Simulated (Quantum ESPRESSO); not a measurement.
**ZnSe (Stilleite): zone-centre phonons**

Aim: the zone-centre modes of ZnSe (Stilleite).

Program: Quantum ESPRESSO 7.5. Level of theory: DFT LDA, scalar-relativistic, plane waves, PseudoDojo norm-conserving pseudopotentials. Results are calculated unless marked as measured.

The experiments to compare with:

“Phonon-based partition of (ZnSe-like) semiconductor mixed crystals on approach to their pressure-induced structural transition” (2020, arxiv:2008.07187) quotes from earlier work for ZnSe, zincblende (pure ZnSe, earlier work): Raman mode (TO) about 207 cm⁻¹ [Literature Raman frequency quoted as a normalising parameter in the cross-section model].

Report form: the programs' logs are mostly left out.

## Step 1: The structure

It takes space group F-43m (No. 216, cubic). Conventional cell: a = 5.668 Å, b = 5.668 Å, c = 5.668 Å, α = 90.00°, β = 90.00°, γ = 90.00°. Nearest to Zn lie 4 Se at 2.45 Å. Se has 4 Zn at 2.45 Å nearest. Farther neighbours and most contacts between anions are not listed.

As a file:

```
CELL_PARAMETERS angstrom
-2.83380 0.00000 2.83380
0.00000 2.83380 2.83380
-2.83380 2.83380 0.00000
ATOMIC_POSITIONS crystal
Zn 0.00000 0.00000 0.00000
Se 0.25000 0.25000 0.25000
```

## Step 2: A probe with smearing

Before anything dear is run, a loose run with smearing shows whether this is a metal and how far the cell is from rest.

probe.in

```
 &control
    calculation='scf',
    prefix='x',
    outdir='./tmp',
    pseudo_dir='./pseudo',
    tprnfor=.true.,
    tstress=.true.,
    verbosity='high',
 /
 &system
    ibrav=2,
    celldm(1)=10.71021178,
    nat=2,
    ntyp=2,
    ecutwfc=95.0,
    occupations='smearing',
    smearing='gaussian',
    degauss=0.01,
 /
 &electrons
    conv_thr=1.0d-07,
    mixing_beta=0.7,
    electron_maxstep=100,
 /
ATOMIC_SPECIES
 Zn     65.3800  Zn.upf
 Se     78.9710  Se.upf
ATOMIC_POSITIONS crystal
 Zn     0.000000000   0.000000000   0.000000000
 Se     0.250000000   0.250000000   0.250000000
K_POINTS automatic
 6 6 6 0 0 0
```

The run is started by

```bash
$ OMP_NUM_THREADS=1 mpirun -n 4 pw.x -nk 4 -in probe.in > probe.out
```

It took 6.6 s on 4 MPI ranks of Arm Neoverse V1, shared host.

Numbers from this step:

| Quantity | Value |
| --- | --- |
| volume per atom | 22.76 Å³ |
| pressure | -3.504 GPa |
| gap on the k-mesh | 1.028 eV |

A gap of 1.0 eV opens on this mesh, so the crystal is taken as an insulator; the start stands at -3.5 GPa.

## Step 3: Relaxing the cell and atoms

The relaxation runs at a cutoff a fifth above that of the response, since stress converges more slowly with the basis than frequencies do. Forces and stress are brought to rest with tight thresholds.

relax.in

```
 &control
    calculation='vc-relax',
    prefix='x',
    outdir='./tmp',
    pseudo_dir='./pseudo',
    tprnfor=.true.,
    tstress=.true.,
    forc_conv_thr=2.0d-05,
    etot_conv_thr=1.0d-07,
    nstep=40,
 /
 &system
    ibrav=2,
    celldm(1)=10.71021178,
    nat=2,
    ntyp=2,
    ecutwfc=114,
    occupations='fixed',
    nbnd=20,
 /
 &electrons
    conv_thr=1.0d-11,
    mixing_beta=0.7,
    electron_maxstep=100,
 /
 &ions
 /
 &cell
    press_conv_thr=0.2,
 /
ATOMIC_SPECIES
 Zn     65.3800  Zn.upf
 Se     78.9710  Se.upf
ATOMIC_POSITIONS crystal
 Zn     0.000000000   0.000000000   0.000000000
 Se     0.250000000   0.250000000   0.250000000
K_POINTS automatic
 8 8 8 0 0 0
```

The run is started by

```bash
$ OMP_NUM_THREADS=1 mpirun -n 4 pw.x -nk 4 -in relax.in > relax.out
```

It took 2.2 min on 4 MPI ranks; 8.8 min of CPU time.

The steps of the relaxation:

```tsv
step	energy less that of the first step (eV)	largest force (eV/Å)	pressure (GPa)	volume (Å³)
1	0.0000	0.0000	-3.51	45.51
2	-0.0150	0.0000	-2.44	44.70
3	-0.0267	0.0000	-0.64	43.51
4	-0.0275	0.0000	0.04	43.10
5	-0.0275	0.0000	0.00	43.12
6	-0.0275	0.0000	0.00	43.12
7	-0.0274	0.0000	0.00	43.12
```

```tsv
conventional cell, symmetrised	before	after	change
a (Å)	5.668	5.567	-1.8 %
b (Å)	5.668	5.567	-1.8 %
c (Å)	5.668	5.567	-1.8 %
volume (Å³/atom)	22.76	21.56	-5.3 %
```

The relaxed structure:

```
Zn Se
1.0
    -2.78331    0.00000    2.78331
     0.00000    2.78331    2.78331
    -2.78331    2.78331    0.00000
Zn Se
1 1
Direct
  0.00000 0.00000 0.00000
  0.25000 0.25000 0.25000
```

The last row of the table of steps is pw.x's closing run on a basis chosen anew for the final cell, so its energy can jump.

Numbers from this step:

- volume per atom: 21.56 Å³
- pressure: -0.002 GPa
- gap on the k-mesh: 1.249 eV

The volume changes by -5.3 % from the cell with which this run began.

## Step 4: Self-consistent run for the response

The response is built on this ground state, so it is converged far tighter than an energy would need. With a gap, occupations are fixed, which also allows the response to an electric field.

scf.in

```
 &control
    calculation='scf',
    prefix='x',
    outdir='./tmp',
    pseudo_dir='./pseudo',
    tprnfor=.true.,
    tstress=.true.,
 /
 &system
    ibrav=2,
    celldm(1)=10.51940265,
    nat=2,
    ntyp=2,
    ecutwfc=95.0,
    occupations='fixed',
    nbnd=20,
 /
 &electrons
    conv_thr=1.0d-12,
    mixing_beta=0.7,
    electron_maxstep=100,
 /
ATOMIC_SPECIES
 Zn     65.3800  Zn.upf
 Se     78.9710  Se.upf
ATOMIC_POSITIONS crystal
 Zn     0.000000000   0.000000000   0.000000000
 Se     0.250000000   0.250000000   0.250000000
K_POINTS automatic
 8 8 8 0 0 0
```

The run is started by

```bash
$ OMP_NUM_THREADS=1 mpirun -n 4 pw.x -nk 4 -in scf.in > scf.out
```

It took 15 s on 4 MPI ranks; 62 s of CPU time.

The cell stands at -0.002 GPa, close enough for phonons.

## Step 5: Linear response at Γ

At q = 0 one unit cell holds all displacements; symmetry groups them into irreducible representations that are solved one by one. The response to a field gives ε∞ and the Born charges, which polar modes need.

ph.in

```
phonons
 &inputph
    prefix='x',
    outdir='./tmp',
    fildyn='g.dyn',
    tr2_ph=1.0d-18,
    epsil=.true.,
 /
0.000000000000 0.000000000000 0.000000000000
```

The run is started by

```bash
$ OMP_NUM_THREADS=1 mpirun -n 4 ph.x -nk 4 -in ph.in > ph.out
```

The job ended after 8.2 min (4 MPI ranks).

Read from the output:

- miss of the charge sum rule: 0.05114 e
- largest acoustic frequency at the zone centre before the sum rule: -1.6 cm⁻¹
- highest optical zone-centre mode (no LO-TO term): 219.3 cm⁻¹
- lowest optical zone-centre mode: 219.3 cm⁻¹
- mean high-frequency dielectric constant: 8.348
- largest Born charge in size (third of the trace): 2.030 e

Born charge (rows field, columns displacement), before the sum rule (e), principal values of the symmetric part by kind of site:

```tsv
atom	atoms with these values	low	middle	high	mean
Zn1	1	1.98	1.98	1.98	1.98
Se2	1	-2.03	-2.03	-2.03	-2.03
```

In full for Se2:

```
-2.03  0.00  0.00
 0.00 -2.03  0.00
 0.00  0.00 -2.03
```

High-frequency dielectric tensor:

```
8.35 0.00 0.00
0.00 8.35 0.00
0.00 0.00 8.35
```

The acoustic modes at Γ come out as far as 1.6 cm⁻¹ from zero, where they should vanish, a small numerical error; the Born charges miss their sum rule by 0.051 e, too much: mesh or cutoff is short for the field response.

## Step 6: Zone-centre analysis

A rigid shift of the crystal must cost nothing, but grids and finite bases break this; the acoustic sum rule is imposed before the matrix is diagonalised again. With Born charges the intensities follow, and the static dielectric tensor.

dynmat.in

```
 &input
    fildyn='g.dyn',
    asr='simple',
    fileig='dynmat.eig',
    lperm=.true.,
 /
```

The run is started by

```bash
$ dynmat.x -in dynmat.in > dynmat.out
```

The job ended after 0.45 s (1 thread).

Read from the output:

- mean static dielectric constant: 11.01

Unit eigenvectors of the mass-weighted matrix after the sum rule; no LO-TO term. The modes at Γ (shares of kinetic energy by element, %):

```tsv
mode	frequency (cm⁻¹)	symmetry	Zn %	Se %
1	0.0	acoustic	45	55
2	0.0	acoustic	45	55
3	0.0	acoustic	45	55
4	219.3	T2	55	45
5	219.3	T2	55	45
6	219.3	T2	55	45
```

Displacements in mode 5 (219.3 cm⁻¹), the largest set to 1:
```
Zn1  0.00  0.00  1.00
Se2  0.00  0.00 -0.83
```

Degenerate modes summed, no LO-TO term. Infrared lines, with heights relative to the strongest:

```tsv
position (cm⁻¹)	lines merged	label	IR intensity, relative
219	3	T2	100
```

Static dielectric tensor (ions relaxed, fixed cell):

```
11.01  0.00  0.00
 0.00 11.01  0.00
 0.00  0.00 11.01
```

The rule moves no optical mode by more than 0.1 cm⁻¹.

## Step 7: Modes along a direction of q (1 0 0)

A longitudinal polar mode sets up a macroscopic field that stiffens it; the term hangs on the direction from which q goes to zero.

dynmat.in

```
 &input
    fildyn='g.dyn',
    asr='simple',
    fileig='dynmat.eig',
    q(1)=1.0,
    q(2)=0.0,
    q(3)=0.0,
 /
```

The run is started by

```bash
$ dynmat.x -in dynmat.in > dynmat.out
```

The job ended after 0.45 s (1 thread).

Read from the output:

| Item | Value |
| --- | --- |
| highest mode moved by the LO-TO term | 251.9 cm⁻¹ |

Zone-centre frequencies as printed; negative means imaginary. Modes:

```tsv
mode	frequency (cm⁻¹)
1	0
2	0
3	0
4	219.3
5	219.3
6	251.9
```

The field moves one mode, from 219 to 252 cm⁻¹; the others stay.

## Step 8: Results

* space group after relaxation: F-43m
* volume per atom: 21.6 Å³
* gap on the k-mesh: 1.25 eV
* highest optical zone-centre mode (no LO-TO term): 219.3 cm⁻¹
* highest mode moved by the LO-TO term (probably not converged in the k mesh): 251.9 cm⁻¹
* mean high-frequency dielectric constant (probably not converged in the k mesh): 8.35
* largest Born charge in size (third of the trace) (probably not converged in the k mesh): 2.03 e
* mean static dielectric constant (probably not converged in the k mesh): 11.0
* imaginary optical modes at the zone centre (no q mesh in this session): none

What this shows: At the LDA level the optical modes of ZnSe (Stilleite) at the zone centre (no LO-TO term) lie at 219 cm⁻¹. Along the directions run, the highest mode that the macroscopic field moves lies at 252 cm⁻¹. Lattice motion raises the mean dielectric constant from 8.348 to 11.01. The Born charges miss their sum rule by 0.051 e, a sign that the k mesh or the cutoff is short for the field response. ε∞, the Born charges and what follows from them are probably not converged in the k mesh. The Lyddane-Sachs-Teller relation holds: (ωLO/ωTO)² is 1.32 and ε₀/ε∞ is 1.32. These are harmonic frequencies at zero temperature: anharmonic shifts and linewidths and thermal expansion are left out.

Comparison with the measured values:

| quantity | measured | LDA PseudoDojo norm-conserving, Quantum ESPRESSO |
| --- | --- | --- |
| Raman mode, TO (cm⁻¹) | 207 | 219 (+5.9 %) |

Measured values from arxiv:2008.07187 (2020).

**Verdict.** The Raman mode is off by +5.9 %: fair agreement. The grades are ours: good and fair within 3 and 7 % for the Raman mode. Zero-point motion and thermal expansion are not in the computed Raman mode. Limits of convergence are named above.

[Host names and launcher messages were left out of these logs when they were recorded.]

[Logs are printed without paths, hosts, clocks, repeated set-up lines and the standing remarks that a program may print on its own settings, such as how far it seeks lower states.]

[Hosts, paths, dates, database ids (printed as entryN), source tags and the programs' standing remarks are cut or masked in the printed files.]
